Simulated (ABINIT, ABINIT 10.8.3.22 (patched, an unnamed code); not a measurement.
**A GW chain in ABINIT: KF (Pm-3m)**

How does a plane-wave GW calculation on KF (Pm-3m) run from the first input to the gap?

Main program and level: ABINIT 10.8.3.22 (patched build); LDA and many-body steps on it, plane waves.

**1. The structure**

It takes space group Pm-3m (No. 221, cubic). Conventional cell: a = 3.259 Å, b = 3.259 Å, c = 3.259 Å, α = 90.00°, β = 90.00°, γ = 90.00°. Nearest to K lie 8 F at 2.82 Å. Nearest to F lie 8 K at 2.82 Å. Farther neighbours and most contacts between anions are not listed.

The cell and positions are those that the Materials Project relaxed with its own functionals (PBE, PBE+U or r2SCAN), kept fixed. This is not the form that KF usually takes at ambient conditions.

**2. Ground state**

This step: ABINIT 10.8.3.22 (patched build); DFT, LDA, plane waves, norm-conserving pseudopotentials.

The ground-state density comes first.

The input, run.abi:

```
acell 3*1.0 Angstrom
rprim 
  3.258955000000 0.000000000000 0.000000000000
  0.000000000000 3.258955000000 0.000000000000
  0.000000000000 0.000000000000 3.258955000000
ntypat 2
znucl 19 9
natom 2
typat 1 2
xred 
  0.000000000000 0.000000000000 0.000000000000
  0.500000000000 0.500000000000 0.500000000000
pp_dirpath "pseudos"
pseudos "K.upf, F.upf"
ecut 36
ngkpt 6 6 6
nshiftk 1
shiftk 0 0 0
kptopt 1
chksymbreak 0
nband 13
occopt 1
tolvrs 1e-10
nstep 60
prtwf 0
optforces 0
optstress 0
indata_prefix "in"
outdata_prefix "out"
tmpdata_prefix "tmp"
```

Run with:

```sh
$ abinit run.abi > log
```

Numbers of over 12 decimals in the logs are rounded to 6 here.

What it wrote:

```text
.Version 10.8.3.22 of ABINIT. v10.8.2 released Aug 2026.

 Symmetries : space group Pm -3 m (#221); Bravais cP (primitive cubic)
================================================================================
 Values of the parameters that define the memory need of the present run
     intxc =       0    ionmov =       0      iscf =       7    lmnmax =       6
     lnmax =       6     mgfft =      36  mpssoang =       3    mqgrid =    3001
     natom =       2  nloc_mem =       1    nspden =       1   nspinor =       1
    nsppol =       1      nsym =      48    n1xccc =    2501    ntypat =       2
    occopt =       1   xclevel =       1
-    mband =          13        mffmem =           1         mkmem =          20
       mpw =        2428          nfft =       46656          nkpt =          20
================================================================================
  Rough estimation (10% accuracy) of disk space for files :
================================================================================

--------------------------------------------------------------------------------
------------- Echo of variables that govern the present computation ------------
--------------------------------------------------------------------------------
 -outvars: echo values of preprocessed input variables --------
            acell      1.8897261259E+00  1.8897261259E+00  1.8897261259E+00 Bohr

      chksymbreak           0
             ecut      3.60000000E+01 Hartree
-          fftalg         112

              ixc       -1012
              kpt      0.00000000E+00  0.00000000E+00  0.00000000E+00
                       1.66666667E-01  0.00000000E+00  0.00000000E+00
                       3.33333333E-01  0.00000000E+00  0.00000000E+00
                       5.00000000E-01  0.00000000E+00  0.00000000E+00
                       1.66666667E-01  1.66666667E-01  0.00000000E+00
                       3.33333333E-01  1.66666667E-01  0.00000000E+00
                       5.00000000E-01  1.66666667E-01  0.00000000E+00
                       3.33333333E-01  3.33333333E-01  0.00000000E+00
                       5.00000000E-01  3.33333333E-01  0.00000000E+00
   [... 9 further rows ...]
                       5.00000000E-01  5.00000000E-01  3.33333333E-01
                       5.00000000E-01  5.00000000E-01  5.00000000E-01
         kptrlatt        6    0    0      0    6    0      0    0    6
          kptrlen      3.69511944E+01
P           mkmem          20
            natom           2
            nband          13
            ngfft          36      36      36
             nkpt          20
            nstep          60
             nsym          48
           ntypat           2
              occ      2.000000  2.000000  2.000000  2.000000  2.000000  2.000000
                       2.000000  2.000000  0.000000  0.000000  0.000000  0.000000
                       0.000000
        optforces           0
        optstress           0
            prtwf           0
            rprim      3.2589550000E+00  0.0000000000E+00  0.0000000000E+00
[...]
spgroup         221

           tolvrs      1.00000000E-10

             xred      0.0000000000E+00  0.0000000000E+00  0.0000000000E+00
[...]
znucl       19.00000    9.00000

================================================================================

 chkinp: Checking input parameters for consistency.

================================================================================
== DATASET  1 ==================================================================
-   mpi_nproc: 1, omp_nthreads: -1 (-1 if OMP is not activated)

--- !DatasetInfo
iteration_state: {dtset: 1, }
dimensions: {natom: 2, nkpt: 20, mband: 13, nsppol: 1, nspinor: 1, nspden: 1, mpw: 2428, }
cutoff_energies: {ecut:  36.0, pawecutdg:  -1.0, }
electrons: {nelect:   1.60000000E+01, charge:   0.00000000E+00, occopt:   1.00000000E+00, tsmear:   1.00000000E-02, }

 Real(R)+Recip(G) space primitive vectors, cartesian coordinates (Bohr,Bohr^-1):
 R(1)=  6.1585324  0.0000000  0.0000000  G(1)=  0.1623763  0.0000000  0.0000000
 R(2)=  0.0000000  6.1585324  0.0000000  G(2)=  0.0000000  0.1623763  0.0000000
 R(3)=  0.0000000  0.0000000  6.1585324  G(3)=  0.0000000  0.0000000  0.1623763
 Unit cell volume ucvol=  2.3357787E+02 bohr^3
 Angles (23,13,12)=  9.00000000E+01  9.00000000E+01  9.00000000E+01 degrees

 getcut: wavevector=  0.0000  0.0000  0.0000  ngfft=  36  36  36
         ecut(hartree)=     36.000   => boxcut(ratio)=   2.16426

--- Pseudopotential description ------------------------------------------------
- K Generated using ONCVPSP code by D. R. Hamann
- 19.00000   9.00000  180309                  znucl, zion, pspdat
12 -1012 2 -1 2170                            pspcod,pspxc,lmax,lloc,mmax
     nproj     2     2     2
  pspatm : epsatm=    8.21740868
         --- l  ekb(1:nproj) -->
[...]
pspatm: atomic psp has been read  and splines computed

- F Generated using ONCVPSP code by D. R. Hamann
-  9.00000   7.00000  201202                  znucl, zion, pspdat
12 -1012 2 -1 824                             pspcod,pspxc,lmax,lloc,mmax
     nproj     2     2     1
  pspatm : epsatm=    4.94580260
         --- l  ekb(1:nproj) -->
[...]
1   -4.029087   -1.312559
             2   -2.364936
 pspatm: atomic psp has been read  and splines computed

   2.10611380E+02                                ecore*ucvol(ha*bohr**3)
--------------------------------------------------------------------------------

_setup2: Arith. and geom. avg. npw (full set) are    2412.125    2412.101

================================================================================

--- !BeginCycle
iteration_state: {dtset: 1, }
solver: {iscf: 7, nstep: 60, nline: 4, wfoptalg: 0, }
tolerances: {tolvrs: 1.00E-10, }

     iter   Etot(hartree)      deltaE(h)  residm     vres2
 ETOT  1  -54.510772180471    -5.451E+01 6.656E-02 3.481E+02
 ETOT  2  -54.499119084393     1.165E-02 1.102E-02 2.834E+02
 ETOT  3  -54.601840114980    -1.027E-01 3.822E-03 2.450E+01
 ETOT  4  -54.608085040051    -6.245E-03 7.468E-04 7.691E-02
 ETOT  5  -54.608094321270    -9.281E-06 6.770E-04 1.259E-02
 ETOT  6  -54.608097694257    -3.373E-06 3.981E-04 6.886E-04
 ETOT  7  -54.608097838667    -1.444E-07 2.994E-04 7.391E-07
 ETOT  8  -54.608097838743    -7.528E-11 3.553E-04 1.361E-07
 ETOT  9  -54.608097838766    -2.320E-11 2.493E-04 5.887E-11

 At SCF step    9       vres2   =  5.89E-11 < tolvrs=  1.00E-10 =>converged.

--- !ResultsGS
iteration_state: {dtset: 1, }
comment   : Summary of ground state results
lattice_vectors:
- [  6.1585324,   0.0000000,   0.0000000, ]
- [  0.0000000,   6.1585324,   0.0000000, ]
- [  0.0000000,   0.0000000,   6.1585324, ]
lattice_lengths: [   6.15853,    6.15853,    6.15853, ]
lattice_angles: [ 90.000,  90.000,  90.000, ] # degrees, (23, 13, 12)
lattice_volume:   2.3357787E+02
convergence: {deltae: -2.320E-11, res2:  5.887E-11, residm:  2.493E-04, diffor:  0.000E+00, }
etotal    :  -5.46080978E+01
entropy   :   0.00000000E+00
fermie    :   2.82244235E-02
cartesian_stress_tensor: null
pressure_GPa: null
xred      :
- [  0.0000E+00,   0.0000E+00,   0.0000E+00,  K]
- [  5.0000E-01,   5.0000E-01,   5.0000E-01,  F]
cartesian_forces: null
force_length_stats: {min: null, max: null, mean: null, }

 Integrated electronic density in atomic spheres:
 ------------------------------------------------
 Atom  Sphere_radius  Integrated_density
    1        2.00000          6.90430013
    2        2.00000          6.95974109
================================================================================

 ----iterations are completed or convergence reached----

 Mean square residual over all n,k,spin=   23.438E-07; max=  24.930E-05
 reduced coordinates (array xred) for    2 atoms
       0.000000000000      0.000000000000      0.000000000000
       0.500000000000      0.500000000000      0.500000000000
 rms dE/dt=  0.0000E+00; max dE/dt=  0.0000E+00; dE/dt below (all hartree)
    1       0.000000000000      0.000000000000      0.000000000000
    2       0.000000000000      0.000000000000      0.000000000000

 cartesian coordinates (angstrom) at end:
    1      0.000000     0.000000     0.000000
    2      1.629477     1.629477     1.629477
 length scales=  1.889726125908  1.889726125908  1.889726125908 bohr
              =  1.000000000000  1.000000000000  1.000000000000 angstroms
 prteigrs : about to open file out_EIG
 Fermi (or HOMO) energy (hartree) =   0.02822   Average Vxc (hartree)=  -0.36138
 Eigenvalues (hartree) for nkpt=  20  k points:
 kpt#   1, nband= 13, wtk=  0.00463, kpt=  0.0000  0.0000  0.0000 (reduced coord)
  -0.94696   -0.64940   -0.32977   -0.32977   -0.32977    0.02636    0.02636    0.02636
   0.24640    0.32642    0.32642    0.53178    0.53178
 prteigrs : prtvol=0 or 1, do not print more k-points.

--- !EnergyTerms
iteration_state     : {dtset: 1, }
comment             : Components of total free energy in Hartree
kinetic             :  2.63630953991869E+01
hartree             :  1.25953565319093E+01
xc                  : -1.16513287972713E+01
Ewald energy        : -3.81497224929785E+01
psp_core            :  9.01675234482458E-01
local_psp           : -4.62704275724912E+01
non_local_psp       :  1.60325385839651E+00
total_energy        : -5.46080978387658E+01
total_energy_eV     : -1.48596204244898E+03
band_energy         : -5.16768754494044E+00

== END DATASET(S) ==============================================================
================================================================================

 -outvars: echo values of variables after computation  --------
           etotal     -5.4608097839E+01
            nband          13
             nkpt          20
          spgroup         221
 [... the other variables as echoed above ...]

 Calculation completed.
```

It took 16 s on 1 MPI rank of Arm Neoverse V1, shared host; peak memory 0.07 GiB.

This step gave:

```yaml
total_energy: -1485.9620 eV
gap: 5.937 eV
k_of_the_valence_top: 0.5, 0.5, 0
k_of_the_conduction_bottom: 0, 0, 0
least_direct_gap: 5.988 eV
```

The gap is indirect, with the least direct gap 0.05 eV higher.

[end of part 1 of 3]

[Paths, hosts, dates, memory and timing lines, banners, echoed tables and standing remarks are left out of the program output.]

[Logs are printed without paths, hosts, clocks, repeated set-up lines and the standing remarks that a program may print on its own settings, such as how far it seeks lower states.]

[Runs of the session that timed out or met a known fault of the program may be left out.]

[Hosts, paths, dates, database ids (printed as entryN), source tags and the programs' standing remarks are cut or masked in the printed files.]

[G0W0 gaps are taken among the corrected bands and points alone; a level outside them can change the order at an edge.]

[Where the unnamed code stands beside ABINIT at settings called matched, ABINIT's density can come from a denser mesh and the files from another edition; pairs whose starting gaps differed by over 0.03 eV were left out, so agreement reads better than it is.]
